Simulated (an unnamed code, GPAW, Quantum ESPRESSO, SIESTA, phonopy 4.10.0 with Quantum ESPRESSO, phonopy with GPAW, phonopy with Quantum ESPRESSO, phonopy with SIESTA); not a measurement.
# ZrPbO3 (Pm-3m): zone-centre modes from displaced atoms

Wanted: relaxed cell and Γ modes of ZrPbO3 (Pm-3m), from more than one program.

Calculated with Quantum ESPRESSO 7.5; DFT LDA, scalar-relativistic, plane waves, PseudoDojo norm-conserving pseudopotentials (first level).

## 1. Starting point

The structure is cubic, space group Pm-3m (No. 221). The conventional cell has a = 4.209 Å, b = 4.209 Å, c = 4.209 Å, α = 90.00°, β = 90.00°, γ = 90.00°. Nearest to Zr lie 6 O at 2.10 Å. Pb has 12 O at 2.98 Å nearest. O has 2 Zr at 2.10 Å nearest. Farther neighbours and most contacts between anions are not listed.

## 2. A first look

A cheap run with smearing and empty bands tells whether the crystal has a gap, which sets the smearing width and the k meshes later on.

This step: DFT LDA, scalar-relativistic, plane waves, PAW; PAW set soft_1 (unnamed code).

File input.yaml:

```yaml
crystal:
  lattice:
    - [4.208933, 0.0, 0.0]
    - [0.0, 4.208933, 0.0]
    - [0.0, 0.0, 4.208933]
  atoms:
    - { symbol: Zr, position: [0.0, 0.0, 0.0] }
    - { symbol: Pb, position: [0.5, 0.5, 0.5] }
    - { symbol: O, position: [0.5, 0.0, 0.0] }
    - { symbol: O, position: [0.0, 0.0, 0.5] }
    - { symbol: O, position: [0.0, 0.5, 0.0] }
kpoints:
  mp_grid: { grid: [4, 4, 4] }
hamiltonian:
  xc: lda
  pseudopotentials: { kind: paw, paw: { folder: soft_1 }, xc_functional: pbe }
scf:
  occupations: { method: gaussian, width: 0.1 }
output:
  forces: true
  stress: true
  eigenvalues: true
```

The run is started by

```
> dft run input.yaml --threads 4 --pin off --max-ram 9216MiB --backend cpu --events-out ev --progress --plain --runs-dir out
```

Numbers of over 12 decimals in the logs are rounded to 6 here.

Log:

```text
Engine: dft, aarch64-unknown-linux-gnu
Pseudopotentials: kind: paw
Pseudopotential: Zr, paw, valence charge 12, recommended cutoff 420 eV (normal), soft_1/Zr.paw
Pseudopotential: Pb, paw, valence charge 14, recommended cutoff 420 eV (normal), soft_1/Pb.paw
Pseudopotential: O, paw, valence charge 6, recommended cutoff 420 eV (normal), soft_1/O.paw
Functional definition: SPW92
  exchange = slater_x
  correlation = pw_c
Crystal: 5 atoms, lattice volume = 74.562 Å³
Basis set: ecut = 420 eV, 1419 PW (Γ)
Bands: 27, of which v1, the nominal top of the filled ones, is band 22 counted from 1 (21 counted from 0)
Symmetry: 48 space group operations
Space group: Pm-3m (ITA 221), of the structure as read, at distance tolerance 4.2e-5 Å
k-points: 10 of 64
Non-local potential: Zr, projectors of the file, l = 0: 3, l = 1: 2, l = 2: 2, l = 3: 1
Non-local potential: Pb, projectors of the file, l = 0: 2, l = 1: 2, l = 2: 2, l = 3: 1
[...]
Σ components = -17352.048835   (vs F -17352.048835, Δ=0.00e0)
--- Forces (eV/Å), atoms counted from 1 ---
  atom   1  Zr    -0.00000000     0.00000000     0.00000000
  atom   2  Pb    -0.00000000     0.00000000    -0.00000000
  atom   3  O     -0.00000000    -0.00000000    -0.00000000
  atom   4  O      0.00000000     0.00000000     0.00000000
  atom   5  O      0.00000000    -0.00000000    -0.00000000
  max |Σ_I F_I| component: 4.21e-30 eV/Å
--- Stress (GPa, compression-positive) ---
      -11.164226      -0.000000       0.000000
       -0.000000     -11.164226       0.000000
        0.000000       0.000000     -11.164226
  P = ⅓ Tr σ = -11.1642 GPa (-111.642 kbar)
--- Band table (eV; the first three rows and the last of 10) ---
  k-point 0: bands = [... 18 lower, 7.8139, 8.3135, 8.3135, 8.3135, 12.2887, 12.2887, 12.2887, 14.8086]
  k-point 1: bands = [... 18 lower, 7.6915, 7.7286, 8.2672, 8.2672, 12.3117, 12.6953, 13.1903, 13.1903]
  k-point 2: bands = [... 18 lower, 7.5756, 8.2887, 8.2887, 8.6113, 10.9348, 12.3352, 13.5622, 13.5622]
  k-point 9: bands = [... 18 lower, 5.2309, 8.7507, 8.7507, 8.7507, 14.0869, 14.0869, 14.0869, 15.6091]
[key lines of the parts left out:]
SCF converged after 7 iterations
Free energy (F): -17352.048835 eV
Fermi energy:    9.853517 eV
```

Elapsed: 0.52 s, on 4 threads of Arm Neoverse V2, shared host; peak memory 0.33 GiB; 1.5 s of CPU time.

Worked out from the results:

| Item | Value |
| --- | --- |
| pressure | -11.16 GPa |
| gap on the k-mesh | 2.164 eV |
| volume per atom | 14.91 Å³ |

A gap of 2.2 eV opens on this mesh, so the crystal is taken as an insulator; the start stands at -11 GPa.

## 3. Relaxing the cell, Quantum ESPRESSO LDA

A level has its own equilibrium cell, which is sought here; levels that aren't relaxed below take the first one's cell. Plane waves with PseudoDojo NC potentials: the basis doesn't move with the atoms and converges with the cutoff.

This step: DFT LDA, scalar-relativistic, plane waves, PseudoDojo norm-conserving pseudopotentials (Quantum ESPRESSO 7.5).

File relax.py:

```python
import os
import numpy as np
from ase.io import read, write
from ase.calculators.espresso import Espresso, EspressoProfile
from ase.constraints import FixSymmetry
from ase.optimize import BFGS
from ase.filters import FrechetCellFilter

def calculator(label):
    return Espresso(profile=EspressoProfile(command='mpirun -n 4 pw.x -nk 4', pseudo_dir=os.path.abspath('pseudo')), directory=label,
                    pseudopotentials={'Zr': 'Zr.upf', 'Pb': 'Pb.upf', 'O': 'O.upf'}, kpts=(6, 6, 6),
                    input_data=dict(ecutwfc=88.0, ecutrho=352.0, occupations='smearing', smearing='gaussian', degauss=0.002, conv_thr=1e-10,
                                    mixing_beta=0.7, electron_maxstep=200, tprnfor=True, tstress=True, disk_io='none'))

atoms = read('POSCAR')
atoms.set_constraint(FixSymmetry(atoms, symprec=1e-3))
atoms.calc = calculator('relax')
opt = BFGS(FrechetCellFilter(atoms), trajectory='relax.traj')
if not opt.run(fmax=0.002, steps=80):
    raise RuntimeError('relaxation not converged')
print('cell', atoms.cell.cellpar().round(4), 'volume per atom', round(atoms.get_volume() / len(atoms), 4))
```

File POSCAR:

```
Zr Pb O 
 1.0000000000000000
     4.2089330000000000    0.0000000000000000    0.0000000000000000
     0.0000000000000000    4.2089330000000000    0.0000000000000000
     0.0000000000000000    0.0000000000000000    4.2089330000000000
 Zr  Pb  O  
   1   1   3
Direct
  0.0000000000000000  0.0000000000000000  0.0000000000000000
  0.5000000000000000  0.5000000000000000  0.5000000000000000
  0.5000000000000000  0.0000000000000000  0.0000000000000000
  0.0000000000000000  0.0000000000000000  0.5000000000000000
  0.0000000000000000  0.5000000000000000  0.0000000000000000
```

The run is started by

```
> python relax.py
```

Log:

```text
[clock times left out]
Step          Energy          fmax
BFGS:    0    -4644.373768        1.050633
BFGS:    1    -4644.418360        0.931019
BFGS:    2    -4644.569499        0.096144
BFGS:    3    -4644.570973        0.007488
BFGS:    4    -4644.570981        0.000025
cell [ 4.1077  4.1077  4.1077 90.     90.     90.    ] volume per atom 13.8624
```

Relaxation path:

| step | energy less that of the first step (eV) | volume (Å³) |
| --- | --- | --- |
| 1 | 0.0000 | 74.56 |
| 2 | -0.0446 | 73.89 |
| 3 | -0.1957 | 68.89 |
| 4 | -0.1972 | 69.34 |
| 5 | -0.1972 | 69.31 |

```csv
"conventional cell, symmetrised",before,after,change
a (Å),4.209,4.108,-2.4 %
b (Å),4.209,4.108,-2.4 %
c (Å),4.209,4.108,-2.4 %
volume (Å³/atom),14.91,13.86,-7.0 %
```

Final coordinates:

```xyz
5
Lattice="4.1077 0.0000 0.0000 0.0000 4.1077 0.0000 0.0000 0.0000 4.1077" Properties=species:S:1:pos:R:3 pbc="T T T"
Zr    0.0000    0.0000    0.0000
Pb    2.0539    2.0539    2.0539
O     2.0539    0.0000    0.0000
O     0.0000    0.0000    2.0539
O     0.0000    2.0539    0.0000
```

Worked out from the results:

```yaml
volume_per_atom: 13.86 Å³
```

The cutoff is raised for this step, since the stress converges more slowly than the forces and a low one would shrink the cell.

## 4. Displaced cells, Quantum ESPRESSO LDA (own cell)

At the zone centre all cells move alike, so single atoms of the unit cell are moved, by 0.01 Å along the few directions that symmetry leaves unlike.

File forces.py:

```python
import os
import numpy as np
from ase.io import read, write
from ase.calculators.espresso import Espresso, EspressoProfile
from glob import glob

def calculator(label):
    return Espresso(profile=EspressoProfile(command='mpirun -n 4 pw.x -nk 4', pseudo_dir=os.path.abspath('pseudo')), directory=label,
                    pseudopotentials={'Zr': 'Zr.upf', 'Pb': 'Pb.upf', 'O': 'O.upf'}, kpts=(6, 6, 6),
                    input_data=dict(ecutwfc=72.0, ecutrho=288.0, occupations='smearing', smearing='gaussian', degauss=0.002, conv_thr=1e-10,
                                    mixing_beta=0.7, electron_maxstep=200, tprnfor=True, tstress=False, disk_io='none'))

forces = []
for name in sorted(glob('POSCAR-*')):
    atoms = read(name, format='vasp')
    atoms.calc = calculator(name.replace('POSCAR', 'disp'))
    forces.append(atoms.get_forces())
    print(name, 'energy', round(atoms.get_potential_energy(), 6), 'eV  largest force', round(float(abs(forces[-1]).max()), 5), 'eV/A', flush=True)
np.save('forces.npy', np.array(forces))
```

File POSCAR:

```
Zr Pb O 
 1.0000000000000000
     4.1077344000000009    0.0000000000000000    0.0000000000000000
     0.0000000000000000    4.1077344000000009    0.0000000000000000
     0.0000000000000000    0.0000000000000000    4.1077344000000009
 Zr  Pb  O  
   1   1   3
Direct
  0.0000000000000000  0.0000000000000000  0.0000000000000000
  0.5000000000000000  0.5000000000000000  0.5000000000000000
  0.5000000000000000  0.0000000000000000  0.0000000000000000
  0.0000000000000000  0.0000000000000000  0.5000000000000000
  0.0000000000000000  0.5000000000000000  0.0000000000000000
```

File displace.py:

```python
import phonopy
from phonopy.interface.calculator import read_crystal_structure, write_supercells_with_displacements

cell, info = read_crystal_structure('POSCAR', interface_mode='vasp')
ph = phonopy.Phonopy(cell, supercell_matrix=[1, 1, 1], primitive_matrix='P')
ph.generate_displacements(distance=0.01)
write_supercells_with_displacements('vasp', ph.supercell, ph.supercells_with_displacements)
ph.save('phonopy_disp.yaml')
print(len(ph.supercells_with_displacements), 'displaced supercells of', len(ph.supercell), 'atoms')
```

The run is started by

```
> python displace.py
> python forces.py
```

Log:

```text
POSCAR-001 energy -4644.541052 eV  largest force 0.10632 eV/A
POSCAR-002 energy -4644.541619 eV  largest force 0.02518 eV/A
POSCAR-003 energy -4644.541139 eV  largest force 0.1231 eV/A
```

The largest force components lie between 0.025 and 0.12 eV/Å.

## 5. Force constants by phonopy, Quantum ESPRESSO LDA (own cell)

Forces over shifts give the constants, symmetry fills in the rest, and the drift of the forces is removed so that the acoustic modes vanish at Γ.

File phonons.py:

```python
import numpy as np
import phonopy

ph = phonopy.load('phonopy_disp.yaml', produce_fc=False, is_nac=False)
f = np.load('forces.npy')
ph.forces = f - f.mean(axis=1, keepdims=True)
ph.produce_force_constants()
ph.symmetrize_force_constants()
ph.run_qpoints([[0, 0, 0]])
print('THz', np.round(ph.qpoints.frequencies[0], 3))
ph.set_irreps([0, 0, 0], degeneracy_tolerance=0.05)
ph.show_irreps()
```

The run is started by

```
> python phonons.py
```

Log:

```text
THz [-4.249 -4.249 -4.249 -0.    -0.     0.     0.835  0.835  0.835  4.589
  4.589  4.589 17.333 17.333 17.333]

-------------------------------
  Irreducible representations
-------------------------------
q-point: [0. 0. 0.]
Point group: m-3m
Point group at q-point: m-3m

Original rotation matrices:

     1         2         3         4         5         6
 --------  --------  --------  --------  --------  --------
  1  0  0  -1  0  0   0 -1  0   0  1  0  -1  0  0   1  0  0
  0  1  0   0 -1  0   1  0  0  -1  0  0   0 -1  0   0  1  0
  0  0  1   0  0 -1   0  0  1   0  0 -1   0  0  1   0  0 -1

     7         8         9        10        11        12
 --------  --------  --------  --------  --------  --------
  0  1  0   0 -1  0   1  0  0  -1  0  0   0 -1  0   0  1  0
 -1  0  0   1  0  0   0 -1  0   0  1  0  -1  0  0   1  0  0
  0  0  1   0  0 -1   0  0 -1   0  0  1   0  0 -1   0  0  1

    13        14        15        16        17        18
 --------  --------  --------  --------  --------  --------
 -1  0  0   1  0  0   0  1  0   0 -1  0   0  0  1   0  0 -1
  0  1  0   0 -1  0   1  0  0  -1  0  0   1  0  0  -1  0  0
  0  0 -1   0  0  1   0  0 -1   0  0  1   0  1  0   0 -1  0

    19        20        21        22        23        24
 --------  --------  --------  --------  --------  --------
  0  0  1   0  0 -1   0  0  1   0  0 -1   0  0  1   0  0 -1
  0 -1  0   0  1  0  -1  0  0   1  0  0   0  1  0   0 -1  0
  1  0  0  -1  0  0   0 -1  0   0  1  0  -1  0  0   1  0  0

    25        26        27        28        29        30
 --------  --------  --------  --------  --------  --------
  0  0 -1   0  0  1   0  0 -1   0  0  1   0  0 -1   0  0  1
  1  0  0  -1  0  0   0 -1  0   0  1  0  -1  0  0   1  0  0
  0 -1  0   0  1  0  -1  0  0   1  0  0   0  1  0   0 -1  0

    31        32        33        34        35        36
 --------  --------  --------  --------  --------  --------
  0  0 -1   0  0  1   0  1  0   0 -1  0   1  0  0  -1  0  0
[...]
37        38        39        40        41        42
 --------  --------  --------  --------  --------  --------
[...]
43        44        45        46        47        48
 --------  --------  --------  --------  --------  --------
[...]
Transformation matrix:

 1.000  0.000  0.000
 0.000  1.000  0.000
 0.000  0.000  1.000

Rotation matrices after transformation matrix:

     E         i        C4        S4       C4^2       sgh
 --------  --------  --------  --------  --------  --------
[...]
C4        S4       C4^2       sgh       C2        sgd
 --------  --------  --------  --------  --------  --------
[...]
C4^2       sgh       C2        sgd       C3        S6
 --------  --------  --------  --------  --------  --------
[...]
C2        sgd       C3        S6        C4        S4
 --------  --------  --------  --------  --------  --------
[...]
C3        S6        C2        sgd       C3        S6
 --------  --------  --------  --------  --------  --------
[...]
C4        S4        C3        S6        C4        S4
 --------  --------  --------  --------  --------  --------
[...]
0  1  0   0 -1  0   0  0  1   0  0 -1   0  0  1   0  0 -1
  1  0  0  -1  0  0   1  0  0  -1  0  0   0 -1  0   0  1  0

    C3        S6        C2        sgd       C3        S6
 --------  --------  --------  --------  --------  --------
  0 -1  0   0  1  0  -1  0  0   1  0  0   0 -1  0   0  1  0
  0  0  1   0  0 -1   0  0  1   0  0 -1   0  0 -1   0  0  1
 -1  0  0   1  0  0   0  1  0   0 -1  0   1  0  0  -1  0  0

    C2        sgd       C3        S6        C4        S4
 --------  --------  --------  --------  --------  --------
 -1  0  0   1  0  0   0  1  0   0 -1  0   1  0  0  -1  0  0
  0  0 -1   0  0  1   0  0 -1   0  0  1   0  0 -1   0  0  1
  0 -1  0   0  1  0  -1  0  0   1  0  0   0  1  0   0 -1  0

Character table:

  1 (  -4.249): T1u
    ( 3,   0.0) ( 3, 180.0) ( 1,   0.0) ( 1, 180.0) ( 1, 180.0) ( 1,   0.0)
    ( 1,   0.0) ( 1, 180.0) ( 1, 180.0) ( 1,   0.0) ( 1, 180.0) ( 1,   0.0)
    ( 1, 180.0) ( 1,   0.0) ( 1, 180.0) ( 1,   0.0) ( 0,   0.0) ( 0,   0.0)
    ( 1, 180.0) ( 1,   0.0) ( 0,   0.0) ( 0,   0.0) ( 1,   0.0) ( 1, 180.0)
    ( 0,   0.0) ( 0,   0.0) ( 1, 180.0) ( 1,   0.0) ( 0,   0.0) ( 0,   0.0)
    ( 1,   0.0) ( 1, 180.0) ( 0,   0.0) ( 0,   0.0) ( 1,   0.0) ( 1, 180.0)
    ( 0,   0.0) ( 0,   0.0) ( 1, 180.0) ( 1,   0.0) ( 0,   0.0) ( 0,   0.0)
    ( 1, 180.0) ( 1,   0.0) ( 0,   0.0) ( 0,   0.0) ( 1,   0.0) ( 1, 180.0)

  4 (  -0.000): T1u
    ( 3,   0.0) ( 3, 180.0) ( 1,   0.0) ( 1, 180.0) ( 1, 180.0) ( 1,   0.0)
    ( 1,   0.0) ( 1, 180.0) ( 1, 180.0) ( 1,   0.0) ( 1, 180.0) ( 1,   0.0)
    ( 1, 180.0) ( 1,   0.0) ( 1, 180.0) ( 1,   0.0) ( 0,   0.0) ( 0,   0.0)
    ( 1, 180.0) ( 1,   0.0) ( 0,   0.0) ( 0,   0.0) ( 1,   0.0) ( 1, 180.0)
    ( 0,   0.0) ( 0,   0.0) ( 1, 180.0) ( 1,   0.0) ( 0,   0.0) ( 0,   0.0)
    ( 1,   0.0) ( 1, 180.0) ( 0,   0.0) ( 0,   0.0) ( 1,   0.0) ( 1, 180.0)
    ( 0,   0.0) ( 0,   0.0) ( 1, 180.0) ( 1,   0.0) ( 0,   0.0) ( 0,   0.0)
    ( 1, 180.0) ( 1,   0.0) ( 0,   0.0) ( 0,   0.0) ( 1,   0.0) ( 1, 180.0)

  7 (   0.835): T2u
[...]
10 (   4.589): T1u
[...]
13 (  17.333): T1u
    ( 3,   0.0) ( 3, 180.0) ( 1,   0.0) ( 1, 180.0) ( 1, 180.0) ( 1,   0.0)
    ( 1,   0.0) ( 1, 180.0) ( 1, 180.0) ( 1,   0.0) ( 1, 180.0) ( 1,   0.0)
    ( 1, 180.0) ( 1,   0.0) ( 1, 180.0) ( 1,   0.0) ( 0,   0.0) ( 0,   0.0)
    ( 1, 180.0) ( 1,   0.0) ( 0,   0.0) ( 0,   0.0) ( 1,   0.0) ( 1, 180.0)
    ( 0,   0.0) ( 0,   0.0) ( 1, 180.0) ( 1,   0.0) ( 0,   0.0) ( 0,   0.0)
    ( 1,   0.0) ( 1, 180.0) ( 0,   0.0) ( 0,   0.0) ( 1,   0.0) ( 1, 180.0)
    ( 0,   0.0) ( 0,   0.0) ( 1, 180.0) ( 1,   0.0) ( 0,   0.0) ( 0,   0.0)
    ( 1, 180.0) ( 1,   0.0) ( 0,   0.0) ( 0,   0.0) ( 1,   0.0) ( 1, 180.0)
```

Numbers from this step:

```
highest optical zone-centre mode (no LO-TO term) : 578.1 cm⁻¹
lowest optical zone-centre mode                  : -141.7 cm⁻¹
```

No LO-TO term; unit eigenvectors of the mass-weighted matrix. The modes at Γ (shares of kinetic energy by element, %) (negative means imaginary):

```
mode  frequency (cm⁻¹)  symmetry  Zr %  Pb %  O %
   1            -141.7       T1u     2    24   74
   2            -141.7       T1u     2    24   74
   3            -141.7       T1u     2    24   74
   4               0.0       T1u    26    60   14
   5               0.0       T1u    26    60   14
   6               0.0       T1u    26    60   14
   7              27.8       T2u     0     0  100
   8              27.8       T2u     0     0  100
   9              27.8       T2u     0     0  100
  10             153.1       T1u    67    16   17
  11             153.1       T1u    67    16   17
  12             153.1       T1u    67    16   17
  13             578.1       T1u     5     0   95
  14             578.1       T1u     5     0   95
  15             578.1       T1u     5     0   95
```

Displacements in mode 3 (-141.7 cm⁻¹), the largest set to 1:
```
Zr1  0.00  0.00  0.11
Pb2  0.00  0.00 -0.23
O3   0.00  0.00  1.00
O4   0.00  0.00  0.42
O5   0.00  0.00  1.00
```

Displacements in mode 11 (153.1 cm⁻¹), the largest set to 1:
```
Zr1 -0.42  0.09  1.00
Pb2  0.14 -0.03 -0.33
O3  -0.10 -0.08 -0.85
O4   0.36 -0.08  0.23
O5   0.36  0.02 -0.85
```

The lowest optical mode at Γ is imaginary, 142i cm⁻¹.

## 6. Relaxing the cell, GPAW LDA

A level has its own equilibrium cell, which is sought here; levels that aren't relaxed below take the first one's cell. Plane waves don't move with the atoms and converge with the cutoff; the PAW setups add fixed atomic parts.

This step: DFT LDA, scalar-relativistic, plane waves, GPAW PAW setups (GPAW 26.7.0).

File relax.py:

```python
import os
import numpy as np
from ase.io import read, write
from gpaw import GPAW, PW, FermiDirac
from ase.constraints import FixSymmetry
from ase.optimize import BFGS
from ase.filters import FrechetCellFilter

def calculator(label):
    return GPAW(mode=PW(850), xc='LDA', kpts={'size': (6, 6, 6), 'gamma': True}, occupations=FermiDirac(0.01),
                convergence={'forces': 1e-4, 'density': 1e-7}, maxiter=200, txt=label + '.txt')

atoms = read('POSCAR')
atoms.set_constraint(FixSymmetry(atoms, symprec=1e-3))
atoms.calc = calculator('relax')
opt = BFGS(FrechetCellFilter(atoms), trajectory='relax.traj')
if not opt.run(fmax=0.002, steps=80):
    raise RuntimeError('relaxation not converged')
print('cell', atoms.cell.cellpar().round(4), 'volume per atom', round(atoms.get_volume() / len(atoms), 4))
```

POSCAR is that of step 4.

The run is started by

```
> mpirun -n 4 gpaw python relax.py
```

Log:

```text
[clock times left out]
Step          Energy          fmax
BFGS:    0      -43.237881        0.145703
BFGS:    1      -43.238718        0.126687
BFGS:    2      -43.241176        0.001190
cell [ 4.0947  4.0947  4.0947 90.     90.     90.    ] volume per atom 13.7303
cell [ 4.0947  4.0947  4.0947 90.     90.     90.    ] volume per atom 13.7303
cell [ 4.0947  4.0947  4.0947 90.     90.     90.    ] volume per atom 13.7303
cell [ 4.0947  4.0947  4.0947 90.     90.     90.    ] volume per atom 13.7303
```

Step by step:

```
step  energy less that of the first step (eV)  volume (Å³)
   1                                   0.0000        69.31
   2                                  -0.0008        69.23
   3                                  -0.0033        68.65
```

```csv
"conventional cell, symmetrised",before,after,change
a (Å),4.108,4.095,-0.3 %
b (Å),4.108,4.095,-0.3 %
c (Å),4.108,4.095,-0.3 %
volume (Å³/atom),13.86,13.73,-1.0 %
```

Final coordinates:

```cif
data_structure
_symmetry_space_group_name_H-M 'P 1'
_symmetry_Int_Tables_number 1
_cell_length_a 4.0947
_cell_length_b 4.0947
_cell_length_c 4.0947
_cell_angle_alpha 90.000
_cell_angle_beta 90.000
_cell_angle_gamma 90.000
_cell_volume 68.65
loop_
_atom_site_label
_atom_site_type_symbol
_atom_site_fract_x
_atom_site_fract_y
_atom_site_fract_z
_atom_site_occupancy
Zr1 Zr 0.00000 0.00000 0.00000 1
Pb2 Pb 0.50000 0.50000 0.50000 1
O3 O 0.50000 0.00000 0.00000 1
O4 O 0.00000 0.00000 0.50000 1
O5 O 0.00000 0.50000 0.00000 1
```

Worked out from the results:

- volume per atom: 13.73 Å³

Its volume is 1.0 % below that of the first level. The cutoff is raised for this step, since the stress converges more slowly than the forces and a low one would shrink the cell.

(Continued in part 2 of 2.)

[Host names and launcher messages were left out of these logs when they were recorded.]

[Logs are printed without paths, hosts, clocks, repeated set-up lines and the standing remarks that a program may print on its own settings, such as how far it seeks lower states.]

[Hosts, paths, dates, database ids (printed as entryN), source tags and the programs' standing remarks are cut or masked in the printed files.]
